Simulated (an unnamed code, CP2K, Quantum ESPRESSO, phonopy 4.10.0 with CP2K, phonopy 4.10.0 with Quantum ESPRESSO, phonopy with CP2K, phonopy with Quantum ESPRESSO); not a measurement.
**AlP (P6_3mc): converging finite-displacement phonons**

Which setting is enough for the force constants of AlP (P6_3mc)?

Method: DFT LDA, plane waves, GBRV ultrasoft pseudopotentials (first level), in Quantum ESPRESSO 7.5.

Most raw output is cut from this account.

### Step 1. Set-up

The structure is hexagonal, space group P6_3mc (No. 186). The conventional cell has a = 3.863 Å, b = 3.863 Å, c = 6.341 Å, α = 90.00°, β = 90.00°, γ = 120.00°. Nearest to Al lie 4 P at 2.37 to 2.38 Å. P has 4 Al at 2.37 to 2.38 Å nearest. Farther neighbours are not listed.

### Step 2. A probe with smearing

A cheap run with smearing and empty bands tells whether the crystal has a gap, which sets the smearing width and the k meshes later on.

This step: DFT LDA, scalar-relativistic, plane waves, PAW; PAW set soft_1 (unnamed code).

input.yaml reads:

```yaml
crystal:
  lattice:
    - [3.86348279, 0.0, 0.0]
    - [-1.93174139, 3.34587424, 0.0]
    - [0.0, 0.0, 6.34144315]
  atoms:
    - { symbol: Al, position: [0.33333333, 0.66666667, 6.9e-05] }
    - { symbol: Al, position: [0.66666667, 0.33333333, 0.500069] }
    - { symbol: P, position: [0.33333333, 0.66666667, 0.374931] }
    - { symbol: P, position: [0.66666667, 0.33333333, 0.874931] }
kpoints:
  mp_grid: { grid: [6, 6, 4] }
hamiltonian:
  xc: lda
  pseudopotentials: { kind: paw, paw: { folder: soft_1 }, xc_functional: pbe }
scf:
  occupations: { method: gaussian, width: 0.1 }
output:
  forces: true
  stress: true
  eigenvalues: true
```

On the command line:

```console
dft run input.yaml --threads 2 --pin off --max-ram 5120MiB --backend cpu --events-out ev --progress --plain --runs-dir out
```

Wall time 1.3 s (2 threads of Arm Neoverse V1, shared host); peak memory 0.36 GiB; 2.5 s of CPU time.

Worked out from the results:

```
pressure          : -1.844 GPa
gap on the k-mesh : 1.801 eV
volume per atom   : 20.49 Å³
```

A gap of 1.8 eV opens on this mesh, so the crystal is taken as an insulator; the start stands at -1.8 GPa.

### Step 3. The level's own cell, Quantum ESPRESSO LDA

A level has its own equilibrium cell, which is sought here; levels that aren't relaxed below take the first one's cell. Plane waves with GBRV ultrasoft potentials: the basis doesn't move with the atoms and converges with the cutoff.

This step: DFT LDA, plane waves, GBRV ultrasoft pseudopotentials (Quantum ESPRESSO 7.5).

relax.py reads:

```python
import os
import numpy as np
from ase.io import read, write
from ase.calculators.espresso import Espresso, EspressoProfile
from ase.constraints import FixSymmetry
from ase.optimize import BFGS
from ase.filters import FrechetCellFilter

def calculator(label):
    return Espresso(profile=EspressoProfile(command='mpirun -n 2 pw.x -nk 2', pseudo_dir=os.path.abspath('pseudo')), directory=label,
                    pseudopotentials={'Al': 'Al.upf', 'P': 'P.upf'}, kpts=(9, 9, 4),
                    input_data=dict(ecutwfc=54.0, ecutrho=324.0, occupations='smearing', smearing='gaussian', degauss=0.002, conv_thr=1e-10,
                                    mixing_beta=0.7, electron_maxstep=200, tprnfor=True, tstress=True))

atoms = read('POSCAR')
atoms.set_constraint(FixSymmetry(atoms, symprec=1e-3))
atoms.calc = calculator('relax')
opt = BFGS(FrechetCellFilter(atoms), trajectory='relax.traj')
if not opt.run(fmax=0.002, steps=80):
    raise RuntimeError('relaxation not converged')
print('cell', atoms.cell.cellpar().round(4), 'volume per atom', round(atoms.get_volume() / len(atoms), 4))
```

POSCAR reads:

```
Al P 
 1.0000000000000000
     3.8634827899999999    0.0000000000000000    0.0000000000000000
    -1.9317413900000000    3.3458742400000001    0.0000000000000000
     0.0000000000000000    0.0000000000000000    6.3414431499999999
 Al  P  
   2   2
Direct
  0.3333333300000000  0.6666666700000000  0.0000690000000000
  0.6666666700000000  0.3333333300000000  0.5000690000000000
  0.3333333300000000  0.6666666700000000  0.3749310000000000
  0.6666666700000000  0.3333333300000000  0.8749310000000000
```

On the command line:

```console
python relax.py
```

Relaxation path:

```csv
step,energy less that of the first step (eV),largest force (eV/Å),volume (Å³)
1,0.0000,0.0009,81.97
2,-0.0024,0.0001,81.76
3,-0.0110,0.0065,80.12
4,-0.0110,0.0047,80.16
5,-0.0110,0.0032,80.16
6,-0.0110,0.0010,80.16
7,-0.0110,0.0018,80.16
8,-0.0110,0.0024,80.15
9,-0.0110,0.0015,80.15
```

| conventional cell, symmetrised | before | after | change |
| --- | --- | --- | --- |
| a (Å) | 3.863 | 3.834 | -0.8 % |
| b (Å) | 3.863 | 3.834 | -0.8 % |
| c (Å) | 6.341 | 6.298 | -0.7 % |
| volume (Å³/atom) | 20.49 | 20.04 | -2.2 % |

The relaxed structure:

```
CELL_PARAMETERS angstrom
3.83354 0.00000 0.00000
-1.91677 3.31995 0.00000
0.00000 0.00000 6.29763
ATOMIC_POSITIONS crystal
Al 0.33333 0.66667 0.00017
Al 0.66667 0.33333 0.50017
P 0.33333 0.66667 0.37483
P 0.66667 0.33333 0.87483
```

Numbers from this step:

```
volume per atom : 20.04 Å³
```

The cutoff is raised for this step, since the stress converges more slowly than the forces and a low one would shrink the cell.

### Step 4. Forces on displaced atoms, Quantum ESPRESSO LDA (own cell)

At the zone centre all cells move alike, so single atoms of the unit cell are moved, by 0.02 Å along the few directions that symmetry leaves unlike. A plane-wave run of another program serves as the yardstick of the series.

forces.py reads:

```python
import os
import numpy as np
from ase.io import read, write
from ase.calculators.espresso import Espresso, EspressoProfile
from glob import glob

def calculator(label):
    return Espresso(profile=EspressoProfile(command='mpirun -n 2 pw.x -nk 2', pseudo_dir=os.path.abspath('pseudo')), directory=label,
                    pseudopotentials={'Al': 'Al.upf', 'P': 'P.upf'}, kpts=(9, 9, 4),
                    input_data=dict(ecutwfc=40.0, ecutrho=240.0, occupations='smearing', smearing='gaussian', degauss=0.002, conv_thr=1e-10,
                                    mixing_beta=0.7, electron_maxstep=200, tprnfor=True, tstress=False))

forces = []
for name in sorted(glob('POSCAR-*')):
    atoms = read(name, format='vasp')
    atoms.calc = calculator(name.replace('POSCAR', 'disp'))
    forces.append(atoms.get_forces())
    print(name, 'energy', round(atoms.get_potential_energy(), 6), 'eV  largest force', round(float(abs(forces[-1]).max()), 5), 'eV/A', flush=True)
np.save('forces.npy', np.array(forces))
```

POSCAR reads:

```
Al P 
 1.0000000000000000
     3.8335427703848604    0.0000000000000000    0.0000000000000000
    -1.9167713851924302    3.3199454256474632    0.0000000000000000
     0.0000000000000000    0.0000000000000000    6.2976334999999990
 Al  P  
   2   2
Direct
  0.3333333333333333  0.6666666666666666  0.0001726000000000
  0.6666666666666666  0.3333333333333333  0.5001726000000000
  0.3333333333333333  0.6666666666666666  0.3748274000000000
  0.6666666666666666  0.3333333333333333  0.8748274000000000
```

displace.py reads:

```python
import phonopy
from phonopy.interface.calculator import read_crystal_structure, write_supercells_with_displacements

cell, info = read_crystal_structure('POSCAR', interface_mode='vasp')
ph = phonopy.Phonopy(cell, supercell_matrix=[1, 1, 1], primitive_matrix='P')
ph.generate_displacements(distance=0.02)
write_supercells_with_displacements('vasp', ph.supercell, ph.supercells_with_displacements)
ph.save('phonopy_disp.yaml')
print(len(ph.supercells_with_displacements), 'displaced supercells of', len(ph.supercell), 'atoms')
```

On the command line:

```console
python displace.py
python forces.py
```

The largest force components lie between 0.20 and 0.22 eV/Å. The forces are taken at 40 Ry, well under the cutoff of the relaxation, so they carry a larger basis error.

### Step 5. From forces to phonons, Quantum ESPRESSO LDA (own cell)

Forces over shifts give the constants, symmetry fills in the rest, and the drift of the forces is removed so that the acoustic modes vanish at Γ.

phonons.py reads:

```python
import numpy as np
import phonopy

ph = phonopy.load('phonopy_disp.yaml', produce_fc=False, is_nac=False)
f = np.load('forces.npy')
ph.forces = f - f.mean(axis=1, keepdims=True)
ph.produce_force_constants()
ph.symmetrize_force_constants()
ph.run_qpoints([[0, 0, 0]])
print('THz', np.round(ph.qpoints.frequencies[0], 3))
ph.set_irreps([0, 0, 0], degeneracy_tolerance=0.05)
ph.show_irreps()
```

On the command line:

```console
python phonons.py
```

Numbers from this step:

| Property | Result |
| --- | --- |
| highest optical zone-centre mode (no LO-TO term) | 440.3 cm⁻¹ |
| lowest optical zone-centre mode | 99.75 cm⁻¹ |

No LO-TO term; unit eigenvectors of the mass-weighted matrix. Modes at Γ, with each element's share of the kinetic energy:

```
mode  frequency (cm⁻¹)  Al %  P %
   1               0.0    47   53
   2               0.0    47   53
   3               0.0    47   53
   4              99.8    47   53
   5              99.8    47   53
   6             335.7    32   68
   7             400.5    68   32
   8             426.1    53   47
   9             426.1    53   47
  10             434.9    53   47
  11             440.3    53   47
  12             440.3    53   47
```

Displacements in mode 4 (99.8 cm⁻¹), the largest set to 1:
```
Al1 -0.14 -1.00  0.00
Al2  0.14  1.00  0.00
P3   0.14  0.99  0.00
P4  -0.14 -0.99  0.00
```

Displacements in mode 9 (426.1 cm⁻¹), the largest set to 1:
```
Al1 -0.49  1.00  0.00
Al2  0.49 -1.00  0.00
P3  -0.43  0.88  0.00
P4   0.43 -0.88  0.00
```

The lowest optical mode at Γ lies at 100 cm⁻¹.

### Step 6. Forces on displaced atoms, shift 0.02 Å

A small shift can drown in the noise of the forces and a large one picks up anharmonic terms, so the shift is scanned. Gaussian orbitals (SZV-MOLOPT-SR-GTH) carry the states and a plane-wave grid the density; both limit the forces.

This step: DFT LDA, Gaussian and plane waves, SZV-MOLOPT-SR-GTH basis, GTH pseudopotentials (CP2K 2026.2).

forces.py reads:

```python
import os
import numpy as np
from ase.io import read, write
from ase.units import Rydberg
from ase.calculators.cp2k import CP2K
from glob import glob

INP = '''&FORCE_EVAL
 &DFT
  &XC
   &XC_FUNCTIONAL PADE
   &END
  &END
  &MGRID
   REL_CUTOFF 60
  &END
  &QS
   EPS_DEFAULT 1E-12
  &END
  &KPOINTS
   SCHEME MONKHORST-PACK 9 9 4
   GAMMA_CENTERED T
  &END
  &SCF
   EPS_SCF 2E-8
   SCF_GUESS ATOMIC
   ADDED_MOS 8
   &DIAGONALIZATION
   &END
   &MIXING
    METHOD BROYDEN_MIXING
    ALPHA 0.2
    NBUFFER 10
   &END
   &SMEAR
    METHOD FERMI_DIRAC
    ELECTRONIC_TEMPERATURE 300
   &END
  &END
 &END
&END'''

def calculator(label):
    return CP2K(command='mpirun -n 2 cp2k.psmp -s', label=label, xc=None, basis_set='SZV-MOLOPT-SR-GTH', basis_set_file='BASIS_MOLOPT',
                potential_file='GTH_POTENTIALS', pseudo_potential='GTH-PADE', cutoff=800 * Rydberg, max_scf=200,
                stress_tensor=False, print_level='MEDIUM', inp=INP)

forces = []
for name in sorted(glob('POSCAR-*')):
    atoms = read(name, format='vasp')
    atoms.calc = calculator(name.replace('POSCAR', 'disp'))
    forces.append(atoms.get_forces())
    print(name, 'energy', round(atoms.get_potential_energy(), 6), 'eV  largest force', round(float(abs(forces[-1]).max()), 5), 'eV/A', flush=True)
    atoms.calc.close()
np.save('forces.npy', np.array(forces))
```

POSCAR is that of step 4.

displace.py is that of step 4.

On the command line:

```console
python displace.py
python forces.py
```

The largest force components lie between 0.21 and 0.33 eV/Å.

### Step 7. From forces to phonons, shift 0.02 Å

phonons.py is that of step 5.

On the command line:

```console
python phonons.py
```

The highest optical mode goes from 440 cm⁻¹ in the first run to 500 cm⁻¹ in the same cell.

### Step 8. The two compared: Quantum ESPRESSO LDA GBRV ultrasoft 40 (own cell) and CP2K LDA SZV-MOLOPT-SR-GTH 800, shift 0.02 A

Modes are matched by rank at each shared wavevector, so modes of unlike symmetry can be paired where their order differs.

Worked out from the results:

| Item | Value |
| --- | --- |
| root-mean-square difference | 51.34 cm⁻¹ |
| largest difference | 60.32 cm⁻¹ |

Mode numbers are those of the first run; the acoustic modes at Γ are left out. Frequencies side by side, by row:

```csv
q (reciprocal lattice),mode,Quantum ESPRESSO LDA GBRV ultrasoft 40 (own cell) (cm⁻¹),"CP2K LDA SZV-MOLOPT-SR-GTH 800, shift 0.02 A (cm⁻¹)"
0 0 0,4,99.75,125.4
0 0 0,5,99.75,125.4
0 0 0,6,335.7,385.5
0 0 0,7,400.5,453.7
0 0 0,8,426.1,482.7
0 0 0,9,426.1,482.7
0 0 0,10,434.9,495.2
0 0 0,11,440.3,499.7
0 0 0,12,440.3,499.7
```

The largest difference on the solved modes is 60.3 cm⁻¹, 14 % of the first level's highest frequency, between 435 and 495 cm⁻¹ as paired by rank.

### Step 9. Forces on displaced atoms, shift 0.001 Å

forces.py is that of step 6.

POSCAR is that of step 6.

displace.py: that of step 6 with these lines changed.

```diff
@@ -5,3 +5,3 @@
 ph = phonopy.Phonopy(cell, supercell_matrix=[1, 1, 1], primitive_matrix='P')
-ph.generate_displacements(distance=0.02)
+ph.generate_displacements(distance=0.001)
 write_supercells_with_displacements('vasp', ph.supercell, ph.supercells_with_displacements)
```

On the command line:

```console
python displace.py
python forces.py
```

The largest force components lie between 0.065 and 0.077 eV/Å.

### Step 10. Force constants by phonopy, shift 0.001 Å

phonons.py is that of step 7.

On the command line:

```console
python phonons.py
```

The highest optical mode goes from 440 cm⁻¹ in the first run to 500 cm⁻¹ in the same cell.

### Step 11. Side by side: Quantum ESPRESSO LDA GBRV ultrasoft 40 (own cell) and CP2K LDA SZV-MOLOPT-SR-GTH 800, shift 0.001 A

Modes are paired by rank here, not by symmetry.

Numbers from this step:

```
root-mean-square difference : 51.36 cm⁻¹
largest difference          : 60.28 cm⁻¹
```

Mode numbers are those of the first run; the acoustic modes at Γ are left out. Frequencies side by side, by row:

```csv
q (reciprocal lattice),mode,Quantum ESPRESSO LDA GBRV ultrasoft 40 (own cell) (cm⁻¹),"CP2K LDA SZV-MOLOPT-SR-GTH 800, shift 0.001 A (cm⁻¹)"
0 0 0,4,99.75,125.5
0 0 0,5,99.75,125.5
0 0 0,6,335.7,385.5
0 0 0,7,400.5,453.6
0 0 0,8,426.1,482.7
0 0 0,9,426.1,482.7
0 0 0,10,434.9,495.1
0 0 0,11,440.3,499.7
0 0 0,12,440.3,499.7
```

The largest difference on the solved modes is 60.3 cm⁻¹, 14 % of the first level's highest frequency, between 435 and 495 cm⁻¹ as paired by rank.

### Step 12. Displaced cells, shift 0.005 Å

forces.py is that of step 9.

POSCAR is that of step 9.

displace.py: that of step 9 with these lines changed.

```diff
@@ -5,3 +5,3 @@
 ph = phonopy.Phonopy(cell, supercell_matrix=[1, 1, 1], primitive_matrix='P')
-ph.generate_displacements(distance=0.001)
+ph.generate_displacements(distance=0.005)
 write_supercells_with_displacements('vasp', ph.supercell, ph.supercells_with_displacements)
```

On the command line:

```console
python displace.py
python forces.py
```

The largest force components lie between 0.074 and 0.13 eV/Å.

### Step 13. Force constants by phonopy, shift 0.005 Å

phonons.py is that of step 10.

On the command line:

```console
python phonons.py
```

The highest optical mode goes from 440 cm⁻¹ in the first run to 500 cm⁻¹ in the same cell.

### Step 14. The two compared: Quantum ESPRESSO LDA GBRV ultrasoft 40 (own cell) and CP2K LDA SZV-MOLOPT-SR-GTH 800, shift 0.005 A

Numbers from this step:

* largest difference: 60.29 cm⁻¹

Mode numbers are those of the first run; the acoustic modes at Γ are left out. Frequencies side by side, by row:

| q (reciprocal lattice) | mode | Quantum ESPRESSO LDA GBRV ultrasoft 40 (own cell) (cm⁻¹) | CP2K LDA SZV-MOLOPT-SR-GTH 800, shift 0.005 A (cm⁻¹) |
| --- | --- | --- | --- |
| 0 0 0 | 4 | 99.75 | 125.6 |
| 0 0 0 | 5 | 99.75 | 125.6 |
| 0 0 0 | 6 | 335.7 | 385.5 |
| 0 0 0 | 7 | 400.5 | 453.6 |
| 0 0 0 | 8 | 426.1 | 482.7 |
| 0 0 0 | 9 | 426.1 | 482.7 |
| 0 0 0 | 10 | 434.9 | 495.2 |
| 0 0 0 | 11 | 440.3 | 499.7 |
| 0 0 0 | 12 | 440.3 | 499.7 |

The largest difference on the solved modes is 60.3 cm⁻¹, 14 % of the first level's highest frequency, between 435 and 495 cm⁻¹ as paired by rank.

### Step 15. Displaced cells, shift 0.05 Å

forces.py is that of step 12.

POSCAR is that of step 12.

displace.py: that of step 12 with these lines changed.

```diff
@@ -5,3 +5,3 @@
 ph = phonopy.Phonopy(cell, supercell_matrix=[1, 1, 1], primitive_matrix='P')
-ph.generate_displacements(distance=0.005)
+ph.generate_displacements(distance=0.05)
 write_supercells_with_displacements('vasp', ph.supercell, ph.supercells_with_displacements)
```

On the command line:

```console
python displace.py
python forces.py
```

The largest force components lie between 0.63 and 0.72 eV/Å.

### Step 16. From forces to phonons, shift 0.05 Å

phonons.py is that of step 13.

On the command line:

```console
python phonons.py
```

The highest optical mode goes from 440 cm⁻¹ in the first run to 499 cm⁻¹ in the same cell.

### Step 17. Side by side: Quantum ESPRESSO LDA GBRV ultrasoft 40 (own cell) and CP2K LDA SZV-MOLOPT-SR-GTH 800, shift 0.05 A

Numbers from this step:

| Property | Result |
| --- | --- |
| root-mean-square difference | 51.26 cm⁻¹ |
| largest difference | 60.52 cm⁻¹ |

Mode numbers are those of the first run; the acoustic modes at Γ are left out. Frequencies side by side, by row:

```csv
q (reciprocal lattice),mode,Quantum ESPRESSO LDA GBRV ultrasoft 40 (own cell) (cm⁻¹),"CP2K LDA SZV-MOLOPT-SR-GTH 800, shift 0.05 A (cm⁻¹)"
0 0 0,4,99.75,124.4
0 0 0,5,99.75,124.4
0 0 0,6,335.7,385.4
0 0 0,7,400.5,454.1
0 0 0,8,426.1,482.7
0 0 0,9,426.1,482.7
0 0 0,10,434.9,495.4
0 0 0,11,440.3,499.5
0 0 0,12,440.3,499.5
```

The largest difference on the solved modes is 60.5 cm⁻¹, 14 % of the first level's highest frequency, between 435 and 495 cm⁻¹ as paired by rank.

### Step 18. Forces on displaced atoms, shift 0.1 Å

forces.py is that of step 15.

POSCAR is that of step 15.

displace.py: that of step 15 with these lines changed.

```diff
@@ -5,3 +5,3 @@
 ph = phonopy.Phonopy(cell, supercell_matrix=[1, 1, 1], primitive_matrix='P')
-ph.generate_displacements(distance=0.05)
+ph.generate_displacements(distance=0.1)
 write_supercells_with_displacements('vasp', ph.supercell, ph.supercells_with_displacements)
```

On the command line:

```console
python displace.py
python forces.py
```

The largest force components lie between 1.3 and 1.4 eV/Å.

### Step 19. Force constants by phonopy, shift 0.1 Å

phonons.py is that of step 16.

On the command line:

```console
python phonons.py
```

The highest optical mode goes from 440 cm⁻¹ in the first run to 499 cm⁻¹ in the same cell.

### Step 20. Side by side: Quantum ESPRESSO LDA GBRV ultrasoft 40 (own cell) and CP2K LDA SZV-MOLOPT-SR-GTH 800, shift 0.1 A

Worked out from the results:

```
root-mean-square difference : 51 cm⁻¹
largest difference          : 61.22 cm⁻¹
```

Mode numbers are those of the first run; the acoustic modes at Γ are left out. Frequencies side by side, by row:

```csv
q (reciprocal lattice),mode,Quantum ESPRESSO LDA GBRV ultrasoft 40 (own cell) (cm⁻¹),"CP2K LDA SZV-MOLOPT-SR-GTH 800, shift 0.1 A (cm⁻¹)"
0 0 0,4,99.75,121
0 0 0,5,99.75,121
0 0 0,6,335.7,384.9
0 0 0,7,400.5,455.5
0 0 0,8,426.1,483
0 0 0,9,426.1,483
0 0 0,10,434.9,496.1
0 0 0,11,440.3,498.8
0 0 0,12,440.3,498.8
```

The largest difference on the solved modes is 61.2 cm⁻¹, 14 % of the first level's highest frequency, between 435 and 496 cm⁻¹ as paired by rank.

[end of part 1 of 2]

[Host names and launcher messages were left out of these logs when they were recorded.]

[Logs are printed without paths, hosts, clocks, repeated set-up lines and the standing remarks that a program may print on its own settings, such as how far it seeks lower states.]

[Hosts, paths, dates, database ids (printed as entryN), source tags and the programs' standing remarks are cut or masked in the printed files.]
